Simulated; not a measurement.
**Moving the knobs of a GW run on Ge3N4 (Fd-3m)**

Aim: change settings of a G0W0 run on Ge3N4 (Fd-3m) and see what moves.

Calculated with an electronic-structure code; G0W0 on PBE, plane waves, PAW; PAW set soft_1.

## (1) The starting structure

Symmetry: Fd-3m, No. 227, cubic system. The conventional cell has a = 8.309 Å, b = 8.309 Å, c = 8.309 Å, α = 90.00°, β = 90.00°, γ = 90.00°. Nearest to Ge lie 6 N at 2.01 Å. Ge has 4 N at 1.92 Å nearest. Nearest to N lie 4 Ge at 1.92 to 2.01 Å. Farther neighbours and most contacts between anions are not listed.

Structure file:

```
Ge N
1.0
     0.00000    4.15455    4.15455
     4.15455    0.00000    4.15455
     4.15455    4.15455    0.00000
Ge N
6 8
Direct
  0.62500 0.62500 0.62500
  0.12500 0.62500 0.62500
  0.62500 0.62500 0.12500
  0.62500 0.12500 0.62500
  0.00000 0.00000 0.00000
  0.25000 0.25000 0.25000
  0.38320 0.38320 0.38320
  0.39960 0.86680 0.86680
  0.38320 0.38320 0.85040
  0.86680 0.39960 0.86680
  0.85040 0.38320 0.38320
  0.86680 0.86680 0.86680
  0.38320 0.85040 0.38320
  0.86680 0.86680 0.39960
```

The cell and positions come from the Crystallography Open Database and are kept as given unless a step says otherwise. This is not the form that Ge3N4 usually takes at ambient conditions.

## (2) The base run: 2×2×2 mesh, 365 empty bands, screening to 108 eV, PAW set soft_1 files

Now the one-shot GW correction: screening in the RPA, then the self-energy of the levels asked for. This step takes PAW set soft_1 files.

File input.yaml:

```yaml
crystal:
  lattice:
    - [0.0, 4.15455, 4.15455]
    - [4.15455, 0.0, 4.15455]
    - [4.15455, 4.15455, 0.0]
  atoms:
    - { symbol: Ge, position: [0.625, 0.625, 0.625] }
    - { symbol: Ge, position: [0.125, 0.625, 0.625] }
    - { symbol: Ge, position: [0.625, 0.625, 0.125] }
    - { symbol: Ge, position: [0.625, 0.125, 0.625] }
    - { symbol: Ge, position: [0.0, 0.0, 0.0] }
    - { symbol: Ge, position: [0.25, 0.25, 0.25] }
    - { symbol: "N", position: [0.3832, 0.3832, 0.3832] }
    - { symbol: "N", position: [0.3996, 0.8668, 0.8668] }
    - { symbol: "N", position: [0.3832, 0.3832, 0.8504] }
    - { symbol: "N", position: [0.8668, 0.3996, 0.8668] }
    - { symbol: "N", position: [0.8504, 0.3832, 0.3832] }
    - { symbol: "N", position: [0.8668, 0.8668, 0.8668] }
    - { symbol: "N", position: [0.3832, 0.8504, 0.3832] }
    - { symbol: "N", position: [0.8668, 0.8668, 0.3996] }
kpoints:
  mp_grid: { grid: [2, 2, 2] }
hamiltonian:
  xc: pbe
  pseudopotentials: { kind: paw, paw: { folder: soft_1 } }
scf:
  occupations: { method: fixed }
gw:
  n_empty_bands: 365
  ecut_chi: 108
  qp_bands: [v4, c4]
  qp_kpoints: band_edges
  screening: { model: contour_deformation }
```

Started as:

```
dft run input.yaml --threads 2 --pin off --max-ram 73728MiB --backend cuda --events-out ev --progress --plain --runs-dir out --devices 1 --max-vram 13GiB
```

Numbers of over 12 decimals in the logs are rounded to 6 here.

The log of the run:

```text
GPUs: using 1 of 1 available (devices: 1).
Engine: dft, x86_64-unknown-linux-gnu
Pseudopotentials: kind: paw
Pseudopotential: Ge, paw, valence charge 14, recommended cutoff 420 eV (normal), soft_1/Ge.paw
Pseudopotential: N, paw, valence charge 5, recommended cutoff 420 eV (normal), soft_1/N.paw
Functional definition: PBE
  parameter kappa = 0.804
  parameter beta = 0.066725
  exchange = pbe_x(kappa = kappa, mu = beta*pi^2/3)
  correlation = pbe_c(beta = beta)
device memory: the entry about to start is reckoned to put 2.6 GiB on a device that reports 51.4 GiB free (of which the cap on the GPU budget leaves the run 13.0 GiB)
GPU FFT provider: cuFFT
GPU libraries: cuBLAS 13.8.2, cuFFT 12.4.0, cuSOLVER 12.3.4
Crystal: 14 atoms, lattice volume = 143.417 Å³
Basis set: ecut = 420 eV, 2741 PW (Γ)
Bands: 76, of which v1, the nominal top of the filled ones, is band 62 counted from 1 (61 counted from 0)
Symmetry: 48 space group operations
Space group: Fd-3m (ITA 227), of the structure as read, at distance tolerance 5.2e-5 Å
k-points: 3 of 8
Non-local potential: Ge, projectors of the file, l = 0: 2, l = 1: 2, l = 2: 3, l = 3: 1
Non-local potential: N, projectors of the file, l = 0: 2, l = 1: 2, l = 2: 1
PAW form: soft (Blöchl's): semilocal exchange-correlation on the pseudo side does not see the compensation charge
PAW one-centre angular grid: Ge, 590 points (default); XC on 64 Gauss nodes
PAW one-centre angular grid: N, 110 points (default); XC on 64 Gauss nodes
Initial density: superposition of atomic densities (chi_scale 0.1, normalization cell, long waves kept (reshape's long-wave potential 0.00 eV rms))
Initial wavefunctions: pseudopotential atomic-orbital guess
GPU buffer pool allocated for 64000 grid points (all kernels)
GPU transforms: local potential and band sums: pruned to the plane-wave sphere, on 40×40×40
Functional: x = pbe(κ = 0.804, μ = 0.219515), c = pbe(β = 0.066725)
SCF iter   1: F=—  HF=-28845.253880 eV  |F-HF|=—  |Δ(HF+E_count)|=         —  Δρ=1.23e-1  dr2=1.95e1  ethr=3.10e-3  ⟨swp⟩=5.0  Hψ=755  notcnv=0  defer=32
preconditioner: auto → Resta (q_TF=auto, 2.663 Å⁻¹)  ε∞=3.6  [insulator: Δε(μ)=2.795 eV  Ē_g=21.553 eV  n_scr=58 (ndim 8)  ℏωp=34.5 eV  f_vac=0.000  ε∞_Penn≈3.6]
SCF iter   2: F=—  HF=-28839.982414 eV  |F-HF|=—  |Δ(HF+E_count)|=    5.27e0  Δρ=4.69e-2  dr2=1.66e0  ethr=3.10e-3  ⟨swp⟩=3.0  Hψ=387  notcnv=0  defer=32
SCF iter   3: F=—  HF=-28839.797112 eV  |F-HF|=—  |Δ(HF+E_count)|=   1.85e-1  Δρ=2.06e-2  dr2=3.37e-1  ethr=1.34e-3  ⟨swp⟩=2.3  Hψ=316  notcnv=0  defer=34
SCF iter   4: F=—  HF=-28839.796057 eV  |F-HF|=—  |Δ(HF+E_count)|=   1.05e-3  Δρ=3.01e-3  dr2=1.35e-2  ethr=2.72e-4  ⟨swp⟩=3.0  Hψ=401  notcnv=0  defer=34
[...]
NSCF: frozen V_eff on 1 k-points
device memory: the entry about to start is reckoned to put 1.1 GiB on a device that reports 51.7 GiB free (of which the cap on the GPU budget leaves the run 13.0 GiB)
NSCF: frozen V_eff on 1 k-points
SCF converged after 9 iterations
Free energy (F): -28839.791917 eV
Harris-Foulkes:  -28839.791917 eV  (|F-HF|=6.21e-8)
Internal energy: -28839.791917 eV  (E = F + TS)
E sigma→0 (E₀):  -28839.791917 eV
Fermi energy:    11.590620 eV
--- Per-component energies (eV) ---
  E_band       = -423.308687
  E_kinetic    = 1596.136924
  E_local      = -12634.671622  (includes V_loc(G=0)·N_el)
  E_nonlocal   = 1625.402754
  E_hartree    = 5983.266939
  E_xc         = -899.177793
  E_vxc        = -987.964081  (∫ρ·V_xc dr)
  E_paw        = -13150.049969  (= ΣΔE_a)
  E_vpaw       = -1988.746614  (= ΣTr[D̂ρ^β])
  E_aug_tail   = 0.007282  (compensation charges beyond the density's cutoff)
  E_ewald      = -11360.706431
  E_smearing   = -0.000000  (= −TS)
  E_closure    = 0.000000  (closes the sum)
  Σ components = -28839.791917   (vs F -28839.791917, Δ=0.00e0)
--- Band table (eV) ---
  k-point 0: bands = [... 58 lower, 11.2904, 11.5906, 11.5906, 11.5906, 13.4461, 13.6789, 13.6789, 13.6789, ... 10 higher]
  k-point 1: bands = [... 58 lower, 10.9166, 11.0407, 11.5004, 11.5004, 15.0778, 15.1796, 16.2753, 16.2753, ... 10 higher]
  k-point 2: bands = [... 58 lower, 10.6415, 10.6415, 11.4400, 11.4400, 16.2746, 16.2746, 17.0499, 17.0499, ... 10 higher]
--- G₀W₀: contour deformation, 6 samples at zero and on the imaginary axis and 1 off it, 8 q-points, 365 empty bands' worth ---
  eigenvalues of the whole cell's RPA ε∞ on this k-mesh (on a slab, of 1 + 4πα/V) = 10.3375, 10.3375, 10.3375; static W/v taken at q = 0 is 0.096735
  bands read: the sum over 427 bands ends inside a degenerate multiplet in 3 slots, whose members it reads at an even weight; the widest, k=0: bands 427 to 429 (counted from 1) at 1/3 each
  gw.qp_kpoints: band_edges: 3 of 3 stored k-points solved, in 1 pass; an edge of the gap read off the rows below is read off those points alone
    ik  band        ε_KS         Σx   Σc(E_QP)       V_xc       Z   E_QP_lin       E_QP  E_QP is
     0    59     11.2904   -22.6528     3.5578   -18.8316  0.7616    11.0260    11.0270  root
     0    60     11.5906   -22.4589     3.5231   -18.7001  0.7620    11.3541    11.3549  root
     0    61     11.5906   -22.4589     3.5231   -18.7001  0.7620    11.3541    11.3549  root
     0    62     11.5906   -22.4589     3.5231   -18.7001  0.7620    11.3541    11.3549  root
     0    63     13.4461   -13.9270    -4.2133   -18.9858  0.7898    14.3012    14.2916  root
     0    64     13.6789   -10.6340    -4.0285   -15.1046  0.8049    14.1232    14.1210  root
     0    65     13.6789   -10.6340    -4.0285   -15.1046  0.8049    14.1232    14.1210  root
     0    66     13.6789   -10.6340    -4.0285   -15.1046  0.8049    14.1232    14.1210  root
[...]
2    63     16.2746   -12.5264    -4.6832   -18.1193  0.7771    17.1957    17.1843  root
     2    64     16.2746   -12.5264    -4.6832   -18.1193  0.7771    17.1957    17.1843  root
     2    65     17.0499   -12.3921    -4.6362   -17.9374  0.7806    17.9745    17.9589  root
     2    66     17.0499   -12.3921    -4.6362   -17.9374  0.7806    17.9745    17.9589  root
```

Elapsed: 5.9 s, on 1 × NVIDIA H100 80GB HBM3 (shared by 6 runs) with 2 threads of AMD EPYC 7R13 (Zen 3), shared host; peak memory 1.2 GiB.

This step gave:

* bands summed: 427
* RPA ε∞ on this mesh (eigenvalues): 10.34, 10.34, 10.34
* plane waves in the screening matrix: 339
* q-points in the mesh: 8
* G0W0 gap on the mesh: 2.766 eV
* k of the valence top: 0, 0, 0
* k of the conduction bottom: 0, 0, 0
* starting gap on the mesh: 1.856 eV
* Z at the valence top: 0.7620
* Z at the conduction bottom: 0.8049
* least direct G0W0 gap on the computed points: 2.766 eV

The gap on the mesh goes from 1.86 eV to 2.77 eV, a correction of +0.91 eV, though a band edge has moved to another state.

## (3) Variant: all filled levels at the zone centre

Changes to input.yaml since step 2:

```diff
@@ -28,6 +28,6 @@
 gw:
-  n_empty_bands: 365
-  ecut_chi: 108
-  qp_bands: [v4, c4]
-  qp_kpoints: band_edges
+  n_empty_bands: 325
+  ecut_chi: 100
+  qp_bands: [lowest, c2]
+  qp_kpoints: [[0, 0, 0]]
   screening: { model: contour_deformation }
```

The log of the run:

```text
GPUs: using 1 of 1 available (devices: 1).
[...]
GPU FFT provider: cuFFT
GPU libraries: cuBLAS 13.8.2, cuFFT 12.4.0, cuSOLVER 12.3.4
Crystal: 14 atoms, lattice volume = 143.417 Å³
Basis set: ecut = 420 eV, 2741 PW (Γ)
Bands: 76, of which v1, the nominal top of the filled ones, is band 62 counted from 1 (61 counted from 0)
Symmetry: 48 space group operations
[...]
k-points: 3 of 8
[...]
GPU buffer pool allocated for 64000 grid points (all kernels)
[...]
SCF iter   1: F=—  HF=-28845.253880 eV  |F-HF|=—  |Δ(HF+E_count)|=         —  Δρ=1.23e-1  dr2=1.95e1  ethr=3.10e-3  ⟨swp⟩=5.0  Hψ=755  notcnv=0  defer=32
[...]
SCF iter   9: F=-28839.791917 eV  HF=-28839.791917 eV  |F-HF|=6.21e-8  |Δ(HF+E_count)|=   7.99e-7  Δρ=6.77e-6  dr2=4.04e-8  ethr=8.06e-11  ⟨swp⟩=14.3  Hψ=1024  notcnv=0
SCF 1 converged in 9 iterations: F = -28839.791917 eV  dr2 = 4.04e-8
[...]
NSCF: frozen V_eff on 3 k-points
[...]
G₀W₀ screening: q 1/3
[... further progress lines ...]
[...]
SCF converged after 9 iterations
Free energy (F): -28839.791917 eV
[...]
Internal energy: -28839.791917 eV  (E = F + TS)
E sigma→0 (E₀):  -28839.791917 eV
Fermi energy:    11.590620 eV
[...]
--- Band table (eV) ---
  k-point 0: bands = [... 58 lower, 11.2904, 11.5906, 11.5906, 11.5906, 13.4461, 13.6789, 13.6789, 13.6789, ... 10 higher]
  k-point 1: bands = [... 58 lower, 10.9166, 11.0407, 11.5004, 11.5004, 15.0778, 15.1796, 16.2753, 16.2753, ... 10 higher]
[...]
0     4    -12.8839   -62.1890    10.9739   -47.0941  0.7371   -17.2734   -17.0049  root ?
     0     5    -12.8839   -62.1890    10.9739   -47.0941  0.7371   -17.2734   -17.0049  root ?
     0     6    -12.8839   -62.1890    10.9739   -47.0941  0.7371   -17.2734   -17.0049  root ?
     0     7    -12.8118   -62.3912    10.9222   -47.3437  0.7368   -17.2184   -16.9372  root ?
     0     8    -12.8118   -62.3912    10.9222   -47.3437  0.7368   -17.2184   -16.9372  root ?
[...]
0    27    -12.2118   -62.4820    10.8848   -47.3494  0.7480   -16.7309   -16.4597  root ?
     0    28    -12.1701   -62.5817    10.8275   -47.5320  0.7484   -16.6618   -16.3924  root ?
     0    29    -12.1701   -62.5817    10.8275   -47.5320  0.7484   -16.6618   -16.3924  root ?
     0    30    -12.1701   -62.5817    10.8275   -47.5320  0.7484   -16.6618   -16.3924  root ?
     0    31     -6.3411   -26.5359     9.3496   -16.5109  0.6591    -7.0222    -7.0165  root
     0    32     -3.5400   -27.2806     8.7879   -17.8509  0.6943    -4.1916    -4.1818  root
     0    33     -2.5216   -27.7645     8.6700   -18.4069  0.6987    -3.2190    -3.2091  root
     0    34     -2.5216   -27.7645     8.6700   -18.4069  0.6987    -3.2190    -3.2091  root
     0    35     -2.5216   -27.7645     8.6700   -18.4069  0.6987    -3.2190    -3.2091  root
     0    36     -1.5181   -29.0826     8.3771   -19.9783  0.7078    -2.2542    -2.2452  root
     0    37     -1.5181   -29.0826     8.3771   -19.9783  0.7078    -2.2542    -2.2452  root
     0    38     -1.5181   -29.0826     8.3771   -19.9783  0.7078    -2.2542    -2.2452  root
[...]
0    61     11.5906   -22.4589     3.5688   -18.7001  0.7625    11.4001    11.4006  root
     0    62     11.5906   -22.4589     3.5688   -18.7001  0.7625    11.4001    11.4006  root
     0    63     13.4461   -13.9270    -4.1642   -18.9858  0.7904    14.3517    14.3407  root
     0    64     13.6789   -10.6340    -3.9909   -15.1046  0.8050    14.1612    14.1586  root
```

Run time: 6.6 s. Hardware: 1 × NVIDIA H100 80GB HBM3 (shared by 6 runs) with 2 threads; peak memory 1.2 GiB; 8.2 s of CPU time.

[end of part 1 of 2]

[Paths, hosts, dates, memory and timing lines, banners, echoed tables and standing remarks are left out of the program output.]

[Logs are printed without paths, hosts, clocks, repeated set-up lines and the standing remarks that a program may print on its own settings, such as how far it seeks lower states.]

[Runs of the session that timed out or met a known fault of the program may be left out.]

[Cells called generated may have been cut or substituted from an entry of the Crystallography Open Database or the Materials Project.]

[Hosts, paths, dates, database ids (printed as entryN), source tags and the programs' standing remarks are cut or masked in the printed files.]
